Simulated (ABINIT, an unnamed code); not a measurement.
# AlAs (F-43m): G0W0 on several meshes in ABINIT

Wanted: mesh dependence and cost of G0W0 for AlAs (F-43m).

Main program and level: ABINIT 10.8.3; PBE and many-body steps on it, plane waves.

## (1) Set-up

The structure is cubic, space group F-43m (No. 216). The conventional cell has a = 5.661 Å, b = 5.661 Å, c = 5.661 Å, α = 90.00°, β = 90.00°, γ = 90.00°. Nearest to Al lie 4 As at 2.45 Å. Nearest to As lie 4 Al at 2.45 Å. Farther neighbours are not listed.

The cell and positions come from the Crystallography Open Database and are kept as given unless a step says otherwise.

## (2) Empty states on the mesh, 6×6×6 mesh, 428 bands

This step: ABINIT 10.8.3; DFT, PBE, plane waves, norm-conserving pseudopotentials.

The sums over transitions need many empty states on a uniform mesh; this step solves for them.

Contents of run.abi:

```
acell 3*1.0 Angstrom
rprim 
  0.000000000000 2.830400000000 2.830400000000
  2.830400000000 0.000000000000 2.830400000000
  2.830400000000 2.830400000000 -0.000000000000
ntypat 2
znucl 13 33
natom 2
typat 1 2
xred 
  0.000000000000 0.000000000000 0.000000000000
  0.250000000000 0.250000000000 0.250000000000
pp_dirpath "pseudos"
pseudos "Al.upf, As.upf"
ecut 44
ngkpt 6 6 6
nshiftk 1
shiftk 0 0 0
kptopt 1
chksymbreak 0
irdden 1
istwfk *1
nband 428
prtvol 0
optdriver 6
gwr_task "HDIAGO"
paral_kgb 0
occopt 1
indata_prefix "in"
outdata_prefix "out"
tmpdata_prefix "tmp"
```

Started as:

```bash
> OMP_NUM_THREADS=1 mpirun -n 4 abinit run.abi > log
```

The program printed:

```text
.Version 10.8.3 of ABINIT. v10.8.2 released Aug 2026.

 Symmetries : space group F-4 3 m (#216); Bravais cF (face-center cubic)
[... echo of the input left out ...]
== DATASET  1 ==================================================================
-   mpi_nproc: 4, omp_nthreads: 1 (-1 if OMP is not activated)

--- !DatasetInfo
iteration_state: {dtset: 1, }
dimensions: {natom: 2, nkpt: 16, mband: 428, nsppol: 1, nspinor: 1, nspden: 1, mpw: 4314, }
cutoff_energies: {ecut:  44.0, pawecutdg:  -1.0, }
[...]
Indirect band gap semiconductor
 Fundamental gap:     1.436 (eV)
   VBM:     4.434 (eV) at k: [ 0.0000E+00,  0.0000E+00,  0.0000E+00]
   CBM:     5.870 (eV) at k: [ 5.0000E-01,  5.0000E-01,  0.0000E+00]
 Direct gap:         2.044 (eV) at k: [ 0.0000E+00,  0.0000E+00,  0.0000E+00]

== END DATASET(S) ==============================================================
================================================================================

 -outvars: echo values of variables after computation  --------
           etotal      0.0000000000E+00
            nband         428
             nkpt          16
          spgroup         216
 [... the other variables as echoed above ...]

 Calculation completed.
```

It took 3.8 min on 4 MPI ranks of Arm Neoverse V1, shared host; peak memory 4.3 GiB.

Numbers from this step:

```yaml
gap: 1.436 eV
k_of_the_valence_top: 0, 0, 0
k_of_the_conduction_bottom: 0.5, 0.5, 0
least_direct_gap: 2.044 eV
k_points_computed: 16
lowest_point_of_the_top_converged_band_above_the_valence_top: 236.9982 eV
```

On this mesh the gap is 1.436 eV.

The density comes from a self-consistent run that is not shown.

## (3) Screening, 6×6×6 mesh, 179 bands, screening to 212.2 eV

The RPA dielectric matrix is built and inverted for each q.

This step: RPA screening on PBE, plane waves, norm-conserving pseudopotentials.

run.abi: that of step 2 with these lines changed.

```diff
@@ -20,10 +20,11 @@
 chksymbreak 0
-irdden 1
 istwfk *1
-nband 428
-prtvol 0
-optdriver 6
-gwr_task "HDIAGO"
-paral_kgb 0
 occopt 1
+irdwfk 1
+optdriver 3
+nband 179
+ecuteps 7.8
+inclvkb 2
+awtr 1
+symchi 1
 indata_prefix "in"
```

The program printed:

```text
.Version 10.8.3 of ABINIT. v10.8.2 released Aug 2026.

 Symmetries : space group F-4 3 m (#216); Bravais cF (face-center cubic)
[... echo of the input left out ...]
== DATASET  1 ==================================================================
-   mpi_nproc: 4, omp_nthreads: 1 (-1 if OMP is not activated)

--- !DatasetInfo
iteration_state: {dtset: 1, }
dimensions: {natom: 2, nkpt: 16, mband: 179, nsppol: 1, nspinor: 1, nspden: 1, mpw: 4314, }
cutoff_energies: {ecut:  44.0, pawecutdg:  -1.0, }
electrons: {nelect:   2.60000000E+01, charge:   0.00000000E+00, occopt:   1.00000000E+00, tsmear:   1.00000000E-02, }

 SCREENING: Calculation of the susceptibility and dielectric matrices

 Based on a program developped by R.W. Godby, V. Olevano, G. Onida, and L. Reining.
 Incorporated in ABINIT by V. Olevano, G.-M. Rignanese, and M. Torrent.
.Using double precision arithmetic ; gwpc =  8

[... cell and pseudopotentials left out ...]
--------------------------------------------------------------------------------

 ==== K-mesh for the wavefunctions ====
 Number of points in the irreducible wedge :    16
[... list of points left out ...]
 Together with 24 symmetry operations and time-reversal symmetry
 yields   216 points in the full Brillouin Zone.

 ==== Q-mesh for the screening function ====
 Number of points in the irreducible wedge :    16
[... list of points left out ...]
 Together with 24 symmetry operations and time-reversal symmetry
 yields   216 points in the full Brillouin Zone.

 setmesh: FFT mesh size selected  =    32x   32x   32
          total number of points  =        32768

 vcoul_init : cutoff-mode = AUXILIARY_FUNCTION
 q-points for optical limit:   1
     1)      0.000010    0.000020    0.000030

- screening: taking advantage of time-reversal symmetry
- Maximum band index for partially occupied states nbvw = 13
- Remaining bands to be divided among processors   nbcw = 166
- Number of bands treated by each node ~41

 Number of electrons calculated from density =   26.0000; Expected =   26.0000
 average of density, n =  0.084958
 r_s =    1.4111
 omega_plasma =   28.1162 [eV]

 calculating chi0 at frequencies [eV] :
  1    0.000000E+00    0.000000E+00
  2    0.000000E+00    2.811624E+01

--------------------------------------------------------------------------------
  q-point number  1        q = ( 0.000000, 0.000000, 0.000000) [r.l.u.]
--------------------------------------------------------------------------------
[... chi0 elements left out ...]
 For q-point:  0.000010 0.000020 0.000030
  dielectric constant =  10.1390
  dielectric constant without local fields =  11.5102

  Average fulfillment of the sum rule on Im[epsilon] for q-point    1 :     53.47  [%]
[... wings left out ...]
  q-point number  2        q = ( 0.166667, 0.000000, 0.000000) [r.l.u.]
--------------------------------------------------------------------------------
[... chi0 elements left out ...]
  Average fulfillment of the sum rule on Im[epsilon] for q-point    2 :     60.70  [%]

 [... 14 further q-points ...]
```

Run time: 8.5 min. Hardware: 4 MPI ranks; peak memory 2.5 GiB; 34 min of CPU time.

This step gave:

```yaml
eps_infinity_with_local_fields_on_this_mesh_along_the_program_s_q_direction: 10.14
the_same_without_local_fields: 11.51
plasma_frequency: 28.12 eV
plane_waves_in_the_screening_matrix: 331
```

Local fields lower ε∞ by 12 %.

## (4) 6×6×6

The self-energy is evaluated for the states that the input lists, and the levels follow from it, in one-shot runs by the linearised quasiparticle equation.

This step: G0W0 on PBE, plane waves, norm-conserving pseudopotentials.

run.abi: that of step 3 with these lines changed.

```diff
@@ -23,8 +23,17 @@
 irdwfk 1
-optdriver 3
+optdriver 4
 nband 179
+gwcalctyp 0
+ecutsigx 44
+symsigma 1
+nkptgw 2
+kptgw 
+  0.0000000000 0.0000000000 0.0000000000
+  0.5000000000 0.5000000000 0.0000000000
+bdgw 
+  11 17
+  12 15
 ecuteps 7.8
-inclvkb 2
-awtr 1
-symchi 1
+irdscr 1
+ppmodel 1
 indata_prefix "in"
```

The program printed:

```text
.Version 10.8.3 of ABINIT. v10.8.2 released Aug 2026.

 Symmetries : space group F-4 3 m (#216); Bravais cF (face-center cubic)
[... echo of the input left out ...]
== DATASET  1 ==================================================================
-   mpi_nproc: 4, omp_nthreads: 1 (-1 if OMP is not activated)

--- !DatasetInfo
iteration_state: {dtset: 1, }
dimensions: {natom: 2, nkpt: 16, mband: 179, nsppol: 1, nspinor: 1, nspden: 1, mpw: 4314, }
cutoff_energies: {ecut:  44.0, pawecutdg:  -1.0, }
electrons: {nelect:   2.60000000E+01, charge:   0.00000000E+00, occopt:   1.00000000E+00, tsmear:   1.00000000E-02, }

 SIGMA: Calculation of the GW corrections

 Based on a program developped by R.W. Godby, V. Olevano, G. Onida, and L. Reining.
 Incorporated in ABINIT by V. Olevano, G.-M. Rignanese, and M. Torrent.
.Using double precision arithmetic ; gwpc =  8

[... cell and pseudopotentials left out ...]
--------------------------------------------------------------------------------

 ==== K-mesh for the wavefunctions ====
 Number of points in the irreducible wedge :    16
[... list of points left out ...]
 Together with 24 symmetry operations and time-reversal symmetry
 yields   216 points in the full Brillouin Zone.

 ==== Q-mesh for screening function ====
 Number of points in the irreducible wedge :    16
[... list of points left out ...]
 Together with 24 symmetry operations and time-reversal symmetry
 yields   216 points in the full Brillouin Zone.

 vcoul_init : cutoff-mode = AUXILIARY_FUNCTION
 q-points for optical limit:   1
     1)      0.000010    0.000020    0.000030
 setmesh: FFT mesh size selected  =    45x   45x   45
          total number of points  =        91125

 Number of electrons calculated from density =   26.0000; Expected =   26.0000
 average of density, n =  0.084958
 r_s =    1.4111
 omega_plasma =   28.1162 [eV]

 === KS Band Gaps ===
  >>>> For spin  1
   Minimum direct gap =   2.0442 [eV], located at k-point      :   0.0000  0.0000  0.0000
   Fundamental gap    =   1.4358 [eV], Top of valence bands at :   0.0000  0.0000  0.0000
                                       Bottom of conduction at :   0.5000  0.5000  0.0000
 SIGMA fundamental parameters:
 PLASMON POLE MODEL  1
 number of plane-waves for SigmaX                 4279
 number of plane-waves for SigmaC and W            331
 number of plane-waves for wavefunctions          4279
 number of bands                                   179
 number of independent spin polarizations            1
 number of spinorial components                      1
 number of k-points in IBZ                          16
 number of q-points in IBZ                          16
 number of symmetry operations                      24
 number of k-points in BZ                          216
 number of q-points in BZ                          216
 number of frequencies for dSigma/dE                 9
 frequency step for dSigma/dE [eV]                0.25
 number of omega for Sigma on real axis              0
 max omega for Sigma on real axis  [eV]           0.00
 zcut for avoiding poles [eV]                     0.10

 EPSILON^-1 parameters (SCR file):
 dimension of the eps^-1 matrix on file            331
 dimension of the eps^-1 matrix used               331
 number of plane-waves for wavefunctions          4279
 number of bands                                   179
 number of q-points in IBZ                          16
 number of frequencies                               2
 number of real frequencies                          1
 number of imag frequencies                          1

 matrix elements of self-energy operator (all in [eV])

 Perturbative Calculation

--- !SelfEnergy_ee
iteration_state: {dtset: 1, }
kpoint     : [   0.000,    0.000,    0.000, ]
spin       : 1
KS_gap     :    2.044
QP_gap     :    2.803
Delta_QP_KS:    0.759
data: !SigmaeeData |
     Band     E0 <VxcDFT>   SigX SigC(E0)      Z dSigC/dE  Sig(E)    E-E0       E
       11   4.434 -13.043 -14.842   0.937   0.784  -0.275 -13.719  -0.676   3.758
       12   4.434 -13.043 -14.842   0.937   0.784  -0.275 -13.719  -0.676   3.758
       13   4.434 -13.043 -14.842   0.937   0.784  -0.275 -13.719  -0.676   3.758
       14   6.478 -11.877  -7.948  -3.824   0.794  -0.259 -11.794   0.082   6.560
       15   8.727  -9.579  -5.167  -4.371   0.785  -0.275  -9.547   0.032   8.759
       16   8.727  -9.579  -5.167  -4.371   0.785  -0.275  -9.547   0.032   8.759
       17   8.727  -9.579  -5.167  -4.371   0.785  -0.275  -9.547   0.032   8.759

--- !SelfEnergy_ee
iteration_state: {dtset: 1, }
kpoint     : [   0.500,    0.500,    0.000, ]
spin       : 1
KS_gap     :    3.609
QP_gap     :    4.355
Delta_QP_KS:    0.746
data: !SigmaeeData |
     Band     E0 <VxcDFT>   SigX SigC(E0)      Z dSigC/dE  Sig(E)    E-E0       E
       12   2.260 -11.606 -14.375   1.656   0.771  -0.298 -12.464  -0.857   1.403
       13   2.260 -11.606 -14.375   1.656   0.771  -0.298 -12.464  -0.857   1.403
       14   5.870  -8.455  -4.893  -3.701   0.802  -0.247  -8.567  -0.112   5.758
       15   6.735  -9.162  -5.383  -3.774   0.799  -0.252  -9.158   0.004   6.738

== END DATASET(S) ==============================================================
================================================================================

 -outvars: echo values of variables after computation  --------
           etotal      0.0000000000E+00
            nband         179
             nkpt          16
          spgroup         216
 [... the other variables as echoed above ...]

 Calculation completed.
```

It took 59 s on 4 MPI ranks; peak memory 2.5 GiB; 3.9 min of CPU time.

Numbers from this step:

* G0W0 gap on the points computed: 2 eV
* starting gap on the mesh: 1.436 eV
* k of the valence top: 0, 0, 0
* k of the conduction bottom: 0.5, 0.5, 0
* Z at the valence top: 0.784
* Z at the conduction bottom: 0.802
* least direct G0W0 gap on the computed points: 2.802 eV

The gap on the mesh goes from 1.44 eV to 2.00 eV, a correction of +0.56 eV.

## (5) Empty states on the mesh, 4×4×4 mesh, 187 bands

This step: DFT, PBE, plane waves, norm-conserving pseudopotentials.

run.abi: that of step 4 with these lines changed.

```diff
@@ -15,3 +15,3 @@
 ecut 44
-ngkpt 6 6 6
+ngkpt 4 4 4
 nshiftk 1
@@ -20,20 +20,10 @@
 chksymbreak 0
+irdden 1
 istwfk *1
+nband 187
+prtvol 0
+optdriver 6
+gwr_task "HDIAGO"
+paral_kgb 0
 occopt 1
-irdwfk 1
-optdriver 4
-nband 179
-gwcalctyp 0
-ecutsigx 44
-symsigma 1
-nkptgw 2
-kptgw 
-  0.0000000000 0.0000000000 0.0000000000
-  0.5000000000 0.5000000000 0.0000000000
-bdgw 
-  11 17
-  12 15
-ecuteps 7.8
-irdscr 1
-ppmodel 1
 indata_prefix "in"
```

The program printed:

```text
[banner, memory and clock lines left out]
.Version 10.8.3 of ABINIT. v10.8.2 released Aug 2026.

 Symmetries : space group F-4 3 m (#216); Bravais cF (face-center cubic)
[... echo of the input left out ...]
== DATASET  1 ==================================================================
-   mpi_nproc: 4, omp_nthreads: 1 (-1 if OMP is not activated)

--- !DatasetInfo
iteration_state: {dtset: 1, }
dimensions: {natom: 2, nkpt: 8, mband: 187, nsppol: 1, nspinor: 1, nspden: 1, mpw: 4314, }
cutoff_energies: {ecut:  44.0, pawecutdg:  -1.0, }
[...]
Integrated=    2.6000E+01

 === KS gaps after direct diagonalization ===
 Indirect band gap semiconductor
 Fundamental gap:     1.436 (eV)
   VBM:     4.434 (eV) at k: [ 0.0000E+00,  0.0000E+00,  0.0000E+00]
   CBM:     5.870 (eV) at k: [ 5.0000E-01,  5.0000E-01,  0.0000E+00]
 Direct gap:         2.044 (eV) at k: [ 0.0000E+00,  0.0000E+00,  0.0000E+00]

== END DATASET(S) ==============================================================

 -outvars: echo values of variables after computation  --------
           etotal      0.0000000000E+00
            nband         187
             nkpt           8
          spgroup         216
 [... the other variables as echoed above ...]

 Calculation completed.
```

Run time: 1.8 min. Hardware: 4 MPI ranks; peak memory 4.2 GiB; 7.3 min of CPU time.

Numbers from this step:

```
gap                                                           : 1.436 eV
k of the valence top                                          : 0, 0, 0
k of the conduction bottom                                    : 0.5, 0.5, 0
least direct gap                                              : 2.044 eV
k points computed                                             : 8
lowest point of the top converged band, above the valence top : 126.5567 eV
```

On this mesh the gap is 1.436 eV.

(Part 1 of 2 ends here.)

[Paths, hosts, dates, memory and timing lines, banners, echoed tables and standing remarks are left out of the program output.]

[Logs are printed without paths, hosts, clocks, repeated set-up lines and the standing remarks that a program may print on its own settings, such as how far it seeks lower states.]

[Runs of the session that timed out or met a known fault of the program may be left out.]

[Hosts, paths, dates, database ids (printed as entryN), source tags and the programs' standing remarks are cut or masked in the printed files.]

[G0W0 gaps are taken among the corrected bands and points alone; a level outside them can change the order at an edge.]

[Where the unnamed code stands beside ABINIT at settings called matched, ABINIT's density can come from a denser mesh and the files from another edition; pairs whose starting gaps differed by over 0.03 eV were left out, so agreement reads better than it is.]
